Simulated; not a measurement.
## The self-interstitial Zn_i (4-fold void) in ZnSe (F-43m) at charge 0

Aim: the structure, spin and electronic states of Zn_i (4-fold void) in ZnSe (F-43m) with charge 0. The model is a cell of 54 host atoms with 1 Zn put in.

Program: an electronic-structure code. Level of theory: plane-wave PAW DFT, r2SCAN; relaxation and single points of a defect supercell. Results are calculated unless marked as measured.

### Step 1. Starting point

The cell holds 55 atoms: 28 Zn and 27 Se. Cell: a = 12.017 Å, b = 12.017 Å, c = 12.017 Å, α = 60.0°, β = 60.0°, γ = 60.0°. It derives from ZnSe (space group F-43m). Nearest the centre at fractional (0.167, 0.833, 0.833): Zn55 at 0.00 Å, Se36 at 2.45 Å, Se18 at 2.45 Å, Se6 at 2.45 Å, Se14 at 2.45 Å, Zn35 at 2.83 Å, Zn31 at 2.83 Å, Zn23 at 2.83 Å.

Known beforehand: the electronic dielectric constant, 7.48, and the static one, 10.54, computed on the host (DFPT, PBEsol, on the r2SCAN cell), and a cell off the functional's own equilibrium shifts the ionic part.

The cell's shortest repeat is 12.0 Å.

### Step 2. Relaxation, r2SCAN

Random displacements of about 0.05 Å break the site symmetry at the start, so that the relaxation can reach a distorted minimum if there is one. Forces are taken at one point at (¼, ¼, ¼).

Contents of q0.relax/input.yaml:

```yaml
crystal:
  lattice:
    - [0.0, 8.4973275, 8.4973275]
    - [8.4973275, 0.0, 8.4973275]
    - [8.4973275, 8.4973275, 0.0]
  atoms:
    - { symbol: Zn, position: [0.0, 0.0, 0.0] }
    - { symbol: Se, position: [0.08333333, 0.08333333, 0.08333333] }
    - { symbol: Zn, position: [0.0, 0.0, 0.33333333] }
    - { symbol: Se, position: [0.08333333, 0.08333333, 0.41666667] }
    - { symbol: Zn, position: [0.0, 0.0, 0.66666667] }
    - { symbol: Se, position: [0.08333333, 0.08333333, 0.75] }
    - { symbol: Zn, position: [0.0, 0.33333333, 0.0] }
    - { symbol: Se, position: [0.08333333, 0.41666667, 0.08333333] }
    - { symbol: Zn, position: [0.0, 0.33333333, 0.33333333] }
    - { symbol: Se, position: [0.08333333, 0.41666667, 0.41666667] }
    - { symbol: Zn, position: [0.0, 0.33333333, 0.66666667] }
    - { symbol: Se, position: [0.08333333, 0.41666667, 0.75] }
    - { symbol: Zn, position: [0.0, 0.66666667, 0.0] }
    - { symbol: Se, position: [0.08333333, 0.75, 0.08333333] }
    - { symbol: Zn, position: [0.0, 0.66666667, 0.33333333] }
    - { symbol: Se, position: [0.08333333, 0.75, 0.41666667] }
    - { symbol: Zn, position: [0.0, 0.66666667, 0.66666667] }
    - { symbol: Se, position: [0.08333333, 0.75, 0.75] }
    - { symbol: Zn, position: [0.33333333, 0.0, 0.0] }
    - { symbol: Se, position: [0.41666667, 0.08333333, 0.08333333] }
    - { symbol: Zn, position: [0.33333333, 0.0, 0.33333333] }
    - { symbol: Se, position: [0.41666667, 0.08333333, 0.41666667] }
    - { symbol: Zn, position: [0.33333333, 0.0, 0.66666667] }
    - { symbol: Se, position: [0.41666667, 0.08333333, 0.75] }
    - { symbol: Zn, position: [0.33333333, 0.33333333, 0.0] }
    - { symbol: Se, position: [0.41666667, 0.41666667, 0.08333333] }
    - { symbol: Zn, position: [0.33333333, 0.33333333, 0.33333333] }
    - { symbol: Se, position: [0.41666667, 0.41666667, 0.41666667] }
    - { symbol: Zn, position: [0.33333333, 0.33333333, 0.66666667] }
    - { symbol: Se, position: [0.41666667, 0.41666667, 0.75] }
    - { symbol: Zn, position: [0.33333333, 0.66666667, 0.0] }
    - { symbol: Se, position: [0.41666667, 0.75, 0.08333333] }
    - { symbol: Zn, position: [0.33333333, 0.66666667, 0.33333333] }
    - { symbol: Se, position: [0.41666667, 0.75, 0.41666667] }
    - { symbol: Zn, position: [0.33333333, 0.66666667, 0.66666667] }
    - { symbol: Se, position: [0.41666667, 0.75, 0.75] }
    - { symbol: Zn, position: [0.66666667, 0.0, 0.0] }
    - { symbol: Se, position: [0.75, 0.08333333, 0.08333333] }
    - { symbol: Zn, position: [0.66666667, 0.0, 0.33333333] }
    - { symbol: Se, position: [0.75, 0.08333333, 0.41666667] }
    - { symbol: Zn, position: [0.66666667, 0.0, 0.66666667] }
    - { symbol: Se, position: [0.75, 0.08333333, 0.75] }
    - { symbol: Zn, position: [0.66666667, 0.33333333, 0.0] }
    - { symbol: Se, position: [0.75, 0.41666667, 0.08333333] }
    - { symbol: Zn, position: [0.66666667, 0.33333333, 0.33333333] }
    - { symbol: Se, position: [0.75, 0.41666667, 0.41666667] }
    - { symbol: Zn, position: [0.66666667, 0.33333333, 0.66666667] }
    - { symbol: Se, position: [0.75, 0.41666667, 0.75] }
    - { symbol: Zn, position: [0.66666667, 0.66666667, 0.0] }
    - { symbol: Se, position: [0.75, 0.75, 0.08333333] }
    - { symbol: Zn, position: [0.66666667, 0.66666667, 0.33333333] }
    - { symbol: Se, position: [0.75, 0.75, 0.41666667] }
    - { symbol: Zn, position: [0.66666667, 0.66666667, 0.66666667] }
    - { symbol: Se, position: [0.75, 0.75, 0.75] }
    - { symbol: Zn, position: [0.166667, 0.833333, 0.833333] }
  host:
    repeats: [3, 3, 3]
    atoms:
      - { symbol: Zn, position: [0.0, 0.0, 0.0] }
      - { symbol: Se, position: [0.25, 0.25, 0.25] }
basis:
  ecutwfc: 500
  xc_grid: 2
hamiltonian:
  xc: r2scan
  pseudopotentials: { kind: paw, paw: { folder: soft_1 } }
kpoints:
  mp_grid: { grid: [1, 1, 1], shift: [0.25, 0.25, 0.25] }
scf:
  occupations: { method: fixed }
  max_iter: 60
output:
  forces: true
  charged_corrections:
    epsilon: 7.48
    static_epsilon: 10.54
    defect_position: [0.166667, 0.833333, 0.833333]
relax:
  f_tol: 0.02
  max_steps: 80
  random_displacement: { amplitude: 0.05, seed: 2953 }
checkpoint:
  write: "../q0.relax.run"
  compress: false
  write_wavefunctions: true
  write_every: 100000
```

The run is started by

```bash
dft run input.yaml --threads 5 --pin off --max-ram 37683MiB --backend cuda --events-out ev --progress --plain --runs-dir out
```

Numbers of over 12 decimals in the logs are rounded to 6 here.

Log:

```text
[... repeated set-up lines and file paths are left out, and long positions are rounded to six places ...]
Engine: dft, x86_64-unknown-linux-gnu
Pseudopotentials: kind: paw
Pseudopotential: Zn, paw, valence charge 12, recommended cutoff 500 eV (meta_gga), soft_1/Zn.paw
Pseudopotential: Se, paw, valence charge 16, recommended cutoff 500 eV (meta_gga), soft_1/Se.paw
Functional definition: r2SCAN
  parameter k0 = 0.174
  parameter k1 = 0.065
  parameter a1 = 4.9479
  exchange = r2scan_x(k0 = k0, k1 = k1, a1 = a1)
  correlation = r2scan_c
device memory: the entry about to start is reckoned to put 6.7 GiB on a device that reports 78.6 GiB free
GPU FFT provider: cuFFT
GPU libraries: cuBLAS 13.8.2, cuFFT 12.4.0, cuSOLVER 12.3.4
Crystal: 55 atoms, lattice volume = 1227.092 Å³
Basis set: ecut = 500 eV, 30923 PW (Γ), exchange–correlation on 180×180×180 points (8 copies of the dense FFT grid, shifted against one another)
Bands: 461, of which v1, the nominal top of the filled ones, is band 384 counted from 1 (383 counted from 0)
Symmetry: 1 space group operations
k-points: 1
Non-local potential: Zn, projectors of the file, l = 0: 2, l = 1: 2, l = 2: 3, l = 3: 1
Non-local potential: Se, projectors of the file, l = 0: 2, l = 1: 2, l = 2: 3, l = 3: 1
PAW form: soft (Blöchl's): semilocal exchange-correlation on the pseudo side does not see the compensation charge
PAW frozen core: Zn, regenerated for the run's functional (the file was generated under x = pbe(κ = 0.804, μ = 0.219515), c = pbe(β = 0.066725))
PAW frozen core: Se, regenerated for the run's functional (the file was generated under x = pbe(κ = 0.804, μ = 0.219515), c = pbe(β = 0.066725))
PAW one-centre angular grid: Zn, 590 points (default); XC on 160 Gauss nodes
PAW one-centre angular grid: Se, 590 points (default); XC on 160 Gauss nodes
Initial density: superposition of atomic densities (chi_scale 0.1, normalization cell, long waves kept (reshape's long-wave potential 0.18 eV rms))
Initial wavefunctions: pseudopotential atomic-orbital guess
GPU buffer pool allocated for 729000 grid points (all kernels)
GPU transforms: local potential and band sums: pruned to the plane-wave sphere, on 90×90×90
Functional: x = r2scan, c = r2scan; τ floored in thin density (d = 2e-4 eV/Å³)
SCF iter   1: F=—  HF=-241076.655284 eV  |F-HF|=—  |Δ(HF+E_count)|=         —  Δρ=7.28e-2  dr2=3.86e1  dr2_τ=1.77e-1  ethr=3.10e-3  ⟨swp⟩=5.0  Hψ=1566  notcnv=0  defer=75
preconditioner: auto → Resta (q_TF=auto, 2.523 Å⁻¹)  ε∞=4.4  [insulator: Δε(μ)=0.844 eV  Ē_g=12.796 eV  n_scr=330 (ndim 8)  ℏωp=23.7 eV  f_vac=0.057  ε∞_Penn≈4.4]
SCF iter   2: F=—  HF=-241068.184920 eV  |F-HF|=—  |Δ(HF+E_count)|=    8.47e0  Δρ=1.94e-2  dr2=3.35e0  dr2_τ=6.73e-2  ethr=3.10e-3  ⟨swp⟩=3.0  Hψ=741  notcnv=0  defer=74
SCF iter   3: F=—  HF=-241067.275842 eV  |F-HF|=—  |Δ(HF+E_count)|=   9.09e-1  Δρ=1.39e-2  dr2=1.67e0  dr2_τ=1.13e-2  ethr=4.37e-4  ⟨swp⟩=2.0  Hψ=739  notcnv=0  defer=72
SCF iter   4: F=—  HF=-241067.239742 eV  |F-HF|=—  |Δ(HF+E_count)|=   3.61e-2  Δρ=4.94e-3  dr2=1.97e-1  dr2_τ=1.59e-3  ethr=2.17e-4  ⟨swp⟩=3.0  Hψ=617  notcnv=0  defer=75
SCF iter   5: F=—  HF=-241067.302054 eV  |F-HF|=—  |Δ(HF+E_count)|=   6.23e-2  Δρ=1.52e-3  dr2=2.14e-2  dr2_τ=3.61e-4  ethr=2.56e-5  ⟨swp⟩=2.0  Hψ=736  notcnv=0  defer=75
SCF iter   6: F=—  HF=-241067.301027 eV  |F-HF|=—  |Δ(HF+E_count)|=   1.03e-3  Δρ=9.43e-4  dr2=6.15e-3  dr2_τ=6.33e-5  ethr=2.79e-6  ⟨swp⟩=3.0  Hψ=861  notcnv=0  defer=75
SCF iter   7: F=—  HF=-241067.300062 eV  |F-HF|=—  |Δ(HF+E_count)|=   9.65e-4  Δρ=3.16e-4  dr2=9.80e-4  dr2_τ=1.13e-5  ethr=8.01e-7  ⟨swp⟩=2.0  Hψ=613  notcnv=0  defer=75
SCF iter   8: F=—  HF=-241067.300739 eV  |F-HF|=—  |Δ(HF+E_count)|=   6.77e-4  Δρ=1.14e-4  dr2=1.31e-4  dr2_τ=1.23e-6  ethr=1.28e-7  ⟨swp⟩=2.0  Hψ=669  notcnv=0  defer=75
SCF iter   9: F=—  HF=-241067.300725 eV  |F-HF|=—  |Δ(HF+E_count)|=   1.48e-5  Δρ=5.35e-5  dr2=1.71e-5  dr2_τ=1.88e-7  ethr=1.70e-8  ⟨swp⟩=2.0  Hψ=753  notcnv=0  defer=75
SCF iter  10: F=-241067.300729 eV  HF=-241067.300733 eV  |F-HF|=4.61e-6  |Δ(HF+E_count)|=   8.55e-6  Δρ=2.64e-5  dr2=4.17e-6  dr2_τ=5.76e-8  ethr=1.30e-9  ⟨swp⟩=4.0  Hψ=1454  notcnv=0
SCF 1 converged in 10 iterations: F = -241067.300729 eV  dr2 = 4.17e-6
  greatest PAW one-centre occupation: 1.000 electrons in one spin orbital (limit 2), on the Se atom at site 13 (counted from 0), in its partial waves of l = 2
relax step   1: F+E_penalty+E_count = -241067.30072851 eV  Δ(F+E_penalty+E_count) = +0.000e0 eV  max|allowed force component| = 9.581e-1 eV/Å  Δτ_max = 0.0000 Å  (10 SCF iters, dr2 threshold 1.00e-5 eV, accepted)
[... the SCF cycles and remarks between the steps are left out from here to the last step ...]
relax step   2: F+E_penalty+E_count = -241068.00628506 eV  Δ(F+E_penalty+E_count) = -7.056e-1 eV  max|allowed force component| = 4.152e-1 eV/Å  Δτ_max = 0.1022 Å  (7 SCF iters, dr2 threshold 5.74e-5 eV, accepted)
relax step   3: F+E_penalty+E_count = -241068.14822797 eV  Δ(F+E_penalty+E_count) = -1.419e-1 eV  max|allowed force component| = 1.198e-1 eV/Å  Δτ_max = 0.1106 Å  (8 SCF iters, dr2 threshold 1.08e-5 eV, accepted)
relax step   4: F+E_penalty+E_count = -241068.16542719 eV  Δ(F+E_penalty+E_count) = -1.720e-2 eV  max|allowed force component| = 6.621e-2 eV/Å  Δτ_max = 0.0464 Å  (7 SCF iters, dr2 threshold 1.19e-6 eV, accepted)
relax step   5: F+E_penalty+E_count = -241068.17207241 eV  Δ(F+E_penalty+E_count) = -6.645e-3 eV  max|allowed force component| = 9.171e-2 eV/Å  Δτ_max = 0.0769 Å  (9 SCF iters, accepted)
relax step   6: F+E_penalty+E_count = -241068.17664925 eV  Δ(F+E_penalty+E_count) = -4.577e-3 eV  max|allowed force component| = 1.997e-2 eV/Å  Δτ_max = 0.0403 Å  (7 SCF iters, dr2 threshold 2.57e-6 eV, accepted)
relax step   7: F+E_penalty+E_count = -241068.17664958 eV  Δ(F+E_penalty+E_count) = -3.277e-7 eV  max|allowed force component| = 2.002e-2 eV/Å  Δτ_max = 0.0000 Å  (4 SCF iters, accepted)
SCF iter   1: F=—  HF=-241068.172487 eV  |F-HF|=—  |Δ(HF+E_count)|=         —  Δρ=4.46e-4  dr2=2.26e-3  dr2_τ=2.95e-3  ethr=2.98e-6  ⟨swp⟩=5.0  Hψ=1003  notcnv=0  defer=75
SCF iter   2: F=—  HF=-241068.175123 eV  |F-HF|=—  |Δ(HF+E_count)|=   2.64e-3  Δρ=2.12e-4  dr2=2.24e-4  dr2_τ=8.13e-6  ethr=2.94e-7  ⟨swp⟩=3.0  Hψ=764  notcnv=0  defer=75
SCF iter   3: F=—  HF=-241068.175152 eV  |F-HF|=—  |Δ(HF+E_count)|=   2.95e-5  Δρ=8.04e-5  dr2=3.50e-5  dr2_τ=6.62e-7  ethr=2.92e-8  ⟨swp⟩=2.0  Hψ=773  notcnv=0  defer=72
SCF iter   4: F=—  HF=-241068.177037 eV  |F-HF|=—  |Δ(HF+E_count)|=   1.88e-3  Δρ=3.90e-5  dr2=1.06e-5  dr2_τ=1.06e-7  ethr=4.55e-9  ⟨swp⟩=2.0  Hψ=773  notcnv=0  defer=72
SCF iter   5: F=—  HF=-241068.177036 eV  |F-HF|=—  |Δ(HF+E_count)|=   1.09e-6  Δρ=1.44e-5  dr2=2.01e-6  dr2_τ=2.77e-8  ethr=1.37e-9  ⟨swp⟩=2.0  Hψ=611  notcnv=0  defer=72
SCF iter   6: F=—  HF=-241068.177036 eV  |F-HF|=—  |Δ(HF+E_count)|=   3.62e-8  Δρ=3.50e-6  dr2=2.17e-7  dr2_τ=1.74e-9  ethr=2.62e-10  ⟨swp⟩=2.0  Hψ=770  notcnv=0  defer=72
SCF iter   7: F=-241068.177036 eV  HF=-241068.177036 eV  |F-HF|=2.12e-8  |Δ(HF+E_count)|=   5.49e-8  Δρ=2.08e-6  dr2=5.29e-8  dr2_τ=4.87e-10  ethr=1.30e-11  ⟨swp⟩=4.0  Hψ=1617  notcnv=0
SCF 8 converged in 7 iterations: F = -241068.177036 eV  dr2 = 5.29e-8
relax step   8: F+E_penalty+E_count = -241068.17703573 eV  Δ(F+E_penalty+E_count) = -3.862e-4 eV  max|allowed force component| = 1.033e-2 eV/Å  Δτ_max = 0.0081 Å  (7 SCF iters, accepted)
NSCF: frozen V_eff on 1 k-points
the band table was solved once a step of the walk had ended and its energy, with any forces and stress, was formed, with the checks that follow a solve (2045 applications of the Hamiltonian). They found nothing against the state; [...]
iter 1 solved again at ethr=6.93e-12 eV; its pass at ethr=3.10e-3 eV (dr2=5.32e-8 eV) is discarded
SCF iter   1: F=—  HF=-241068.177036 eV  |F-HF|=—  |Δ(HF+E_count)|=         —  Δρ=2.08e-6  dr2=5.29e-8  dr2_τ=4.87e-10  ethr=6.93e-12  ⟨swp⟩=2.0  Hψ=1531  notcnv=0
SCF iter   2: F=-241068.177036 eV  HF=-241068.177036 eV  |F-HF|=2.91e-10  |Δ(HF+E_count)|=  6.69e-10  Δρ=1.15e-6  dr2=1.97e-8  dr2_τ=1.97e-10  ethr=6.89e-12  ⟨swp⟩=4.0  Hψ=1340  notcnv=0
SCF 9 converged in 2 iterations: F = -241068.177036 eV  dr2 = 1.97e-8
NSCF: frozen V_eff on 1 k-points
the band table was solved once a step of the walk had ended and its energy, with any forces and stress, was formed, with the checks that follow a solve (1636 applications of the Hamiltonian). They found nothing against the state; [...]
SCF converged after 2 iterations
Free energy (F): -241068.177036 eV
Harris-Foulkes:  -241068.177036 eV  (|F-HF|=2.91e-10)
Internal energy: -241068.177036 eV  (E = F + TS)
E sigma→0 (E₀):  -241068.177036 eV
Fermi energy:    8.136520 eV
--- Per-component energies (eV) ---
  E_band       = -10796.795057
  E_kinetic    = 7107.455961
  E_local      = -132494.613210  (includes V_loc(G=0)·N_el)
  E_nonlocal   = 13582.517501
  E_hartree    = 61245.479677
  E_xc         = -4141.742957
  E_vxc        = -4063.580531  (∫ρ·V_xc dr)
  E_paw        = -111485.906865  (= ΣΔE_a)
  E_vpaw       = -17622.290391  (= ΣTr[D̂ρ^β])
  E_aug_tail   = 0.001994  (compensation charges beyond the density's cutoff)
  E_vtau       = 202.755117  (kinetic-family band-sum trace: ∫τ·v_τ [+ j·A + Jᵃ·Aᵃ] dr)
  E_ewald      = -74828.607344
  E_core_change = -52.761792  (= ΣΔE_core)
  E_smearing   = -0.000000  (= −TS)
  E_closure    = 0.000000  (closes the sum)
  Σ components = -241068.177036   (vs F -241068.177036, Δ=0.00e0)
--- Forces (eV/Å), atoms counted from 1 ---
  atom   1  Zn     0.00009496     0.00127208     0.00197694
  atom   2  Se    -0.00086724     0.00089220    -0.00094258
  [... 2 atoms left out ...]
  atom   5  Zn     0.00335832    -0.00092866     0.00435590
  atom   6  Se     0.00363792    -0.00557479    -0.00900281
  [... 6 atoms left out ...]
  atom  13  Zn     0.00250048     0.00184998    -0.00158825
  atom  14  Se    -0.00054355     0.00184148    -0.00428975
  [... 3 atoms left out ...]
  atom  18  Se    -0.00585874    -0.00184143    -0.00440143
  [... 4 atoms left out ...]
  atom  23  Zn     0.00062812     0.00029175     0.00080889
  [... 7 atoms left out ...]
  atom  31  Zn     0.00159009     0.00202111     0.00100773
  [... 3 atoms left out ...]
  atom  35  Zn    -0.00326485     0.00108311     0.00121842
  atom  36  Se    -0.00421346    -0.00300543     0.00445386
  [... 18 atoms left out ...]
  atom  55  Zn     0.00002765    -0.00342167    -0.00224900
  max |Σ_I F_I| component: 4.65e-4 eV/Å
--- Band table (eV) ---
  k-point 0: bands = ["-41.2624", "-41.2442", "-41.2441", "-41.2090", [... 453 left out ...] "14.4793", "14.6101", "14.6108", "14.6377"]
--- Relaxed structure (8 steps of the walk, 8 accepted, 0 SCFs on fresh bases) ---
  F+E_penalty+E_count = -241068.17703573 eV   max|allowed force component| = 1.033e-2 eV/Å
  atoms:
    - { symbol: Zn, position: [3.177231954054269e-5, -0.001227, -0.001708] }
    - { symbol: Se, position: [0.082263, 0.082235, 0.081841] }
    [... 2 atoms left out ...]
    - { symbol: Zn, position: [-0.003150, 0.008043, 0.663628] }
    - { symbol: Se, position: [0.074081, 0.106143, 0.740507] }
    [... 6 atoms left out ...]
    - { symbol: Zn, position: [-0.003045, 0.663924, 0.007647] }
    - { symbol: Se, position: [0.073933, 0.741019, 0.105725] }
    [... 3 atoms left out ...]
    - { symbol: Se, position: [0.083790, 0.750860, 0.750436] }
    [... 4 atoms left out ...]
    - { symbol: Zn, position: [0.331816, -0.001368, 0.666708] }
    [... 7 atoms left out ...]
    - { symbol: Zn, position: [0.331674, 0.667072, -0.001669] }
    [... 3 atoms left out ...]
    - { symbol: Zn, position: [0.341023, 0.663944, 0.663628] }
    - { symbol: Se, position: [0.439227, 0.740850, 0.740629] }
    [... 18 atoms left out ...]
    - { symbol: Zn, position: [0.174213, 0.841112, 0.840704] }
```

Wall time 13 s (1 × NVIDIA H100 80GB HBM3 with 5 threads of AMD EPYC 7R13 (Zen 3), shared host); peak memory 2.3 GiB; 19 s of CPU time.

Relaxation path:

| step | energy less that of the first step (eV) | largest force component (eV/Å) |
| --- | --- | --- |
| 1 | 0.0000 | 0.9581 |
| 2 | -0.7056 | 0.4152 |
| 3 | -0.8475 | 0.1198 |
| 4 | -0.8647 | 0.0662 |
| 5 | -0.8713 | 0.0917 |
| 6 | -0.8759 | 0.0200 |
| 7 | -0.8759 | 0.0200 |
| 8 | -0.8763 | 0.0103 |

The atoms that moved most (Å, from the sites as typed, ahead of the random displacement, the mean shift of all atoms taken out):

| atom | dx | dy | dz | length |
| --- | --- | --- | --- | --- |
| Se36 | -0.160 | 0.113 | 0.111 | 0.225 |
| Se6 | 0.111 | -0.159 | 0.112 | 0.224 |
| Se14 | 0.112 | 0.111 | -0.159 | 0.224 |
| Zn55 | 0.126 | 0.127 | 0.127 | 0.220 |
| Zn53 | -0.104 | 0.102 | 0.103 | 0.178 |
| Zn11 | 0.102 | -0.104 | 0.102 | 0.178 |
| Zn15 | 0.102 | 0.102 | -0.104 | 0.177 |
| Zn5 | 0.040 | -0.052 | 0.039 | 0.076 |

The largest force component ends at 0.0103 eV/Å, within the tolerance of 0.02 eV/Å. The energy fell by 0.88 eV, counted from the randomly displaced start.

Neighbours of Zn55 at the end:

| atom | distance (Å) |
| --- | --- |
| Se36 | 2.612 |
| Se14 | 2.612 |
| Se6 | 2.612 |
| Se18 | 2.658 |
| Zn31 | 2.685 |
| Zn23 | 2.685 |
| Zn1 | 2.686 |
| Zn35 | 3.013 |
| Zn5 | 3.014 |
| Zn13 | 3.014 |

(Continued in part 2 of 2.)

[Logs are printed without paths, hosts, clocks, repeated set-up lines and the standing remarks that a program may print on its own settings, such as how far it seeks lower states.]

[Hosts, paths, dates, database ids (printed as entryN), source tags and the programs' standing remarks are cut or masked in the printed files.]

[A defect's name tells the site on which it was built; relaxed atoms can leave that site.]

[For some hosts the program warned that the k-mesh of the response run may be too coarse for force constants and the static dielectric constant; such warnings are not shown here.]
